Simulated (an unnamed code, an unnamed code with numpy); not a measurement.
# InP under uniaxial strain along [110], part 3 of 3

How do the gap, the valleys and the masses of InP change under stress along [110]? The cell was relaxed beforehand at this level; its volume lies 2.3 % over that of the starting entry.

unnamed code; DFT r2SCAN, spin-orbit coupling, plane waves, PAW; PAW set soft_1.

So far, gap on the ground-state mesh (eV): step 2 (tight relaxation) 1.00; step 10 (band edges, strain -1 %) 0.988; step 12 (band edges, strain +1 %) 0.948; step 14 (band edges, strain -1.5 %) 0.974; step 16 (band edges, strain +1.5 %) 0.920.

The database entry behind the starting cell differs from later determinations by our own check (0.1 to 0.3 % short, probably kX units), so it need not match the best structure at ambient conditions.

**18. Band edges, strain -2 %**

Contents of input.yaml:

```yaml
crystal:
  lattice:
    - [-0.029950295, 2.9236082115, 2.9840297034]
    - [2.9236082115, -0.029950295, 2.9840297034]
    - [2.8936579165, 2.8936579165, 0.0]
  atoms:
    - { symbol: In, position: [0.0016909266, 0.0016909266, -0.0016909266] }
    - { symbol: P, position: [0.7483090734, 0.7483090734, 0.7516909266] }
kpoints:
  mp_grid: { grid: [6, 6, 6] }
hamiltonian:
  xc: r2scan
  pseudopotentials: { kind: paw_fr, paw: { folder: soft_1 } }
scf:
  occupations: { method: gaussian, width: 0.01 }
  n_extra_bands: 16
output:
  eigenvalues: true
  eigenstates:
    kpoints:
      - [0.0, 0.0, 0.0]
      - [-3.8134e-05, 0.003722454, 0.00368432]
      - [0.003722454, -3.8134e-05, 0.00368432]
      - [0.003799385, 0.003799385, 0.0]
      - [0.002605207, 0.002605207, 0.005210415]
      - [-0.002659137, 0.002659137, 0.0]
      - [0.002659606, 0.005318743, 0.002605207]
      - [-0.002713535, -5.4398e-05, 0.002605207]
      [... 98 more points cut here ...]
magnetization:
  noncollinear: true
  spin_orbit: true
checkpoint:
  read: start.run
  write: ck
  compress: false
  write_wavefunctions: false
  write_every: 100000
```

On the command line:

```sh
> dft run input.yaml --threads 4 --pin off --max-ram 9216MiB --backend cpu --events-out ev --progress --plain --runs-dir out
```

Numbers of over 12 decimals in the logs are rounded to 6 here.

Log:

```text
[...]
Crystal: 2 atoms, lattice volume = 51.007 Å³
Basis set: ecut = 500 eV, 1307 PW (Γ), exchange–correlation on 128×128×120 points (64 copies of the dense FFT grid, shifted against one another)
Bands: 34, of which v1, the nominal top of the filled ones, is band 18 counted from 1 (17 counted from 0)
Symmetry: 4 space group operations + 4 with time reversal
[...]
k-point 0: bands = [... 14 lower, 6.6675, 6.6675, 6.8021, 6.8021, 7.7611, 7.7611, 10.7908, 10.7908, ... 12 higher]
  k-point 1: bands = [... 14 lower, 6.3083, 6.3102, 6.3822, 6.3953, 8.7640, 8.7648, 11.2435, 11.3477, ... 12 higher]
  k-point 2: bands = [... 14 lower, 5.8024, 5.8041, 5.9090, 5.9198, 8.5854, 8.5862, 11.7246, 11.7437, ... 12 higher]
  k-point 45: bands = [... 14 lower, 4.2792, 4.2792, 4.5196, 4.5196, 8.7422, 8.7422, 9.4041, 9.4041, ... 12 higher]
[key lines of the parts left out:]
SCF converged after 2 iterations
Magnetization: |M| = 0.0000 μB,  M = (+0.0000, +0.0000, +0.0000) μB
Free energy (F): -6361.919114 eV
Fermi energy:    7.281646 eV
```

It took 37 s on 4 threads of Intel Xeon at 2.50GHz (Skylake/Cascade Lake), shared host; peak memory 0.72 GiB.

Principal masses from central differences at 0.008 and 0.03 1/Å; none where several bands meet, where no mass tensor could be fitted or where the gap at the point is too small for a parabola. Band extrema:

| band | point | k1 | k2 | k3 | valleys in the zone | degeneracy | E - E_VBM (eV) | direct gap there (eV) | m1 (m_e) | m2 (m_e) | m3 (m_e) | DOS mass of one valley (m_e) | conductivity mass (m_e) | non-parabolicity (1/eV) |
| --- | --- | --- | --- | --- | --- | --- | --- | --- | --- | --- | --- | --- | --- | --- |
| conduction | Γ | 0 | 0 | 0 | 1 | 2 | 0.959 | 0.959 | 0.0726 | 0.0774 | 0.0787 | 0.0762 | 0.0761 | 1 |
| valence | Γ | 0 | 0 | 0 | 1 | 2 | 0 | 0.959 | 0.0678 | 0.402 | 1.36 | 0.333 | 0.167 | 6.1 |

The gap is 0.959 eV, -42 meV against the first member of the series.

**19. Cell, strain +2 %**

The cell differs from the one that the last finished run ended in (c 4.092 → 4.259 Å, α 60.7 → 59.3°, β 60.7 → 59.3°; other edges change by under 0.2 %).

input.yaml, the sections that differ from step 18:

```yaml
crystal:
  lattice:
    - [0.0297022359, 2.9820641671, 2.9203964072]
    - [2.9820641671, 0.0297022359, 2.9203964072]
    - [3.0117664029, 3.0117664029, 0.0]
  atoms:
    - { symbol: In, position: [0.0, 0.0, 0.0] }
    - { symbol: P, position: [0.75, 0.75, 0.75] }
scf:
  occupations: { method: gaussian, width: 0.02 }
output:
  forces: true
  stress: true
  eigenvalues: true
relax:
  adjacent_minimum: "off"
  f_tol: 0.001
  max_steps: 60
# kpoints, hamiltonian, magnetization: as in step 18
# checkpoint: removed
```

Log:

```text
[...]
Crystal: 2 atoms, lattice volume = 51.935 Å³
Basis set: ecut = 500 eV, 1323 PW (Γ), exchange–correlation on 128×128×128 points (64 copies of the dense FFT grid, shifted against one another)
Bands: 26, of which v1, the nominal top of the filled ones, is band 18 counted from 1 (17 counted from 0)
[...]
k-point 45: bands = [... 14 lower, 3.9667, 3.9667, 4.1885, 4.1885, 8.3853, 8.3853, 8.9214, 8.9214, ... 4 higher]
--- Relaxed structure (4 steps of the walk, 4 accepted, 0 SCFs on fresh bases) ---
  F+E_penalty+E_count = -6361.91952376 eV   max|allowed force component| = 2.664e-4 eV/Å
  atoms:
    - { symbol: In, position: [-0.00162743, -0.00162743, 0.00162743] }
    - { symbol: P, position: [0.751627, 0.751627, 0.748373] }
[key lines of the parts left out:]
SCF converged after 2 iterations
Magnetization: |M| = 0.0000 μB,  M = (+0.0000, +0.0000, +0.0000) μB
Free energy (F): -6361.919524 eV
Fermi energy:    6.986503 eV
P = ⅓ Tr σ = -0.5935 GPa (-5.935 kbar)
```

Run time: 54 s. Hardware: 4 threads; peak memory 0.74 GiB; 3.2 min of CPU time.

With a free strain of -0.01 % and -1.09 %, built into this cell, the stress on the free axes is gone.

**20. Band edges, strain +2 %**

Contents of input.yaml:

```yaml
crystal:
  lattice:
    - [0.0297022359, 2.9820641671, 2.9203964072]
    - [2.9820641671, 0.0297022359, 2.9203964072]
    - [3.0117664029, 3.0117664029, -1.0e-10]
  atoms:
    - { symbol: In, position: [-0.0016274275, -0.0016274275, 0.0016274275] }
    - { symbol: P, position: [0.7516274275, 0.7516274275, 0.7483725725] }
kpoints:
  mp_grid: { grid: [6, 6, 6] }
hamiltonian:
  xc: r2scan
  pseudopotentials: { kind: paw_fr, paw: { folder: soft_1 } }
scf:
  occupations: { method: gaussian, width: 0.01 }
  n_extra_bands: 16
output:
  eigenvalues: true
  eigenstates:
    kpoints:
      - [0.0, 0.0, 0.0]
      - [3.7818e-05, 0.003796882, 0.0038347]
      - [0.003796882, 3.7818e-05, 0.0038347]
      - [0.003718364, 0.003718364, 0.0]
      - [0.002711542, 0.002711542, 0.005423085]
      - [-0.00265806, 0.00265806, 0.0]
      - [0.002656022, 0.005314082, 0.002711542]
      - [-0.002602539, 5.552e-05, 0.002711542]
      [... 98 more points cut here ...]
magnetization:
  noncollinear: true
  spin_orbit: true
checkpoint:
  read: start.run
  write: ck
  compress: false
  write_wavefunctions: false
  write_every: 100000
```

Log:

```text
[...]
Crystal: 2 atoms, lattice volume = 51.935 Å³
Basis set: ecut = 500 eV, 1323 PW (Γ), exchange–correlation on 128×128×128 points (64 copies of the dense FFT grid, shifted against one another)
Bands: 34, of which v1, the nominal top of the filled ones, is band 18 counted from 1 (17 counted from 0)
Symmetry: 4 space group operations + 4 with time reversal
[...]
k-point 0: bands = [... 14 lower, 6.4866, 6.4866, 6.5405, 6.5405, 7.4325, 7.4325, 10.5723, 10.5723, ... 12 higher]
  k-point 1: bands = [... 14 lower, 6.1504, 6.1513, 6.2239, 6.2360, 8.5612, 8.5625, 10.9786, 11.1387, ... 12 higher]
  k-point 2: bands = [... 14 lower, 5.6732, 5.6736, 5.7813, 5.7911, 8.4701, 8.4710, 11.5684, 11.5870, ... 12 higher]
  k-point 45: bands = [... 14 lower, 3.9667, 3.9667, 4.1885, 4.1885, 8.3853, 8.3853, 8.9214, 8.9214, ... 12 higher]
[key lines of the parts left out:]
SCF converged after 2 iterations
Magnetization: |M| = 0.0000 μB,  M = (+0.0000, +0.0000, +0.0000) μB
Free energy (F): -6361.919524 eV
Fermi energy:    6.986501 eV
```

The job ended after 32 s (4 threads; peak memory 0.74 GiB).

Principal masses from central differences at 0.008 and 0.03 1/Å; none where several bands meet, where no mass tensor could be fitted or where the gap at the point is too small for a parabola; none for the valence maximum, since another band lies close below it and the curvature changes within a few kT or between the two step lengths. Band extrema:

| band | point | k1 | k2 | k3 | valleys in the zone | degeneracy | E - E_VBM (eV) | direct gap there (eV) | m1 (m_e) | m2 (m_e) | m3 (m_e) | DOS mass of one valley (m_e) | conductivity mass (m_e) | non-parabolicity (1/eV) |
| --- | --- | --- | --- | --- | --- | --- | --- | --- | --- | --- | --- | --- | --- | --- |
| conduction | Γ | 0 | 0 | 0 | 1 | 2 | 0.892 | 0.892 | 0.0673 | 0.0691 | 0.0732 | 0.0698 | 0.0698 | 1.1 |
| valence | Γ | 0 | 0 | 0 | 1 | 2 | 0 | 0.892 | - | - | - | - | - | - |

The gap is 0.892 eV, -109 meV against the first member of the series.

**21. The series**

This step: DFT r2SCAN, spin-orbit coupling, plane waves, PAW; PAW set soft_1 (unnamed code with numpy post-processing).

Strain along 110 imposed, the two axes across it free; first free axis [1-10], second 001. Series, by row:

| imposed strain | strain of the first free axis | strain of the second free axis | pressure (GPa) | volume (Å³/atom) | gap (eV) | VBM | CBM | electron conductivity mass (m_e) | hole conductivity mass (m_e) | next valence level below the top (eV) | next conduction valley above the bottom (eV) |
| --- | --- | --- | --- | --- | --- | --- | --- | --- | --- | --- | --- |
| -0.02 | 2.90e-4 | 0.01061 | 0.64 | 25.5 | 0.959 | Γ | Γ | 0.0761 | 0.167 | 0.1346 | - |
| -0.015 | 3.20e-4 | 0.0081 | 0.46 | 25.57 | 0.9739 | Γ | Γ | 0.0755 | 0.167 | 0.0973 | - |
| -0.01 | 2.10e-4 | 0.0054 | 0.31 | 25.63 | 0.9879 | Γ | Γ | 0.0748 | - | 0.0612 | - |
| -0.005 | 1.10e-4 | 0.0027 | 0.15 | 25.69 | 0.9974 | Γ | Γ | 0.0741 | - | 0.0282 | - |
| 0 | 0 | 0 | 0 | 25.74 | 1.001 | Γ | Γ | 0.0734 | 0.6 | - | 0.7654 |
| 0.005 | -1.10e-4 | -0.0027 | -0.15 | 25.8 | 0.9749 | Γ | Γ | 0.0725 | - | 0.0214 | - |
| 0.01 | -2.10e-4 | -0.0054 | -0.29 | 25.86 | 0.9482 | Γ | Γ | 0.0717 | - | 0.0359 | - |
| 0.015 | -1.50e-4 | -0.00817 | -0.45 | 25.91 | 0.9202 | Γ | Γ | 0.0707 | - | 0.0461 | - |
| 0.02 | -1.20e-4 | -0.01094 | -0.59 | 25.97 | 0.892 | Γ | Γ | 0.0698 | - | 0.0539 | - |

**22. Summary of results**

| Quantity | Value |
| --- | --- |
| strain -2 % | gap 0.959 eV, electron conductivity mass 0.0761 mₑ |
| strain -1.5 % | gap 0.974 eV, electron conductivity mass 0.0755 mₑ |
| strain -1 % | gap 0.988 eV, electron conductivity mass 0.0748 mₑ |
| strain -0.5 % | gap 0.997 eV, electron conductivity mass 0.0741 mₑ |
| strain +0 % | gap 1.001 eV, electron conductivity mass 0.0734 mₑ |
| strain +0.5 % | gap 0.975 eV, electron conductivity mass 0.0725 mₑ |
| strain +1 % | gap 0.948 eV, electron conductivity mass 0.0717 mₑ |
| strain +1.5 % | gap 0.920 eV, electron conductivity mass 0.0707 mₑ |
| strain +2 % | gap 0.892 eV, electron conductivity mass 0.0698 mₑ |

**Reading.** Under compression the gap changes by -21 meV for each per cent of compression (line through 5 points, worst residual 4 meV). Under tension the gap changes by -54 meV for each per cent of tension (line through 5 points, worst residual 1 meV). At small strain [1-10] responds with -0.02 times the imposed strain, and [001] with -0.54 times. The strain splits the valence top: the next level lies 61 meV below it at -1 % and 36 meV below it at +1 %. The structure type is kept, and no dislocations or phase changes relieve the strain. Valleys keep the names that they have in the unstrained crystal. Masses in the series are curvatures where the edge is a single band and thermal averages where it is degenerate or crowded, so they are not all alike in kind. Semilocal functionals usually give gaps that are too small, and light masses that are too light along with them. The PAW files were made for PBE, whichever functional acts on the valence electrons.

[Launcher and loader lines and one remark on files are left out of these logs.]

[Logs are printed without paths, hosts, clocks, repeated set-up lines and the standing remarks that a program may print on its own settings, such as how far it seeks lower states.]

[Hosts, paths, dates, database ids (printed as entryN), source tags and the programs' standing remarks are cut or masked in the printed files.]
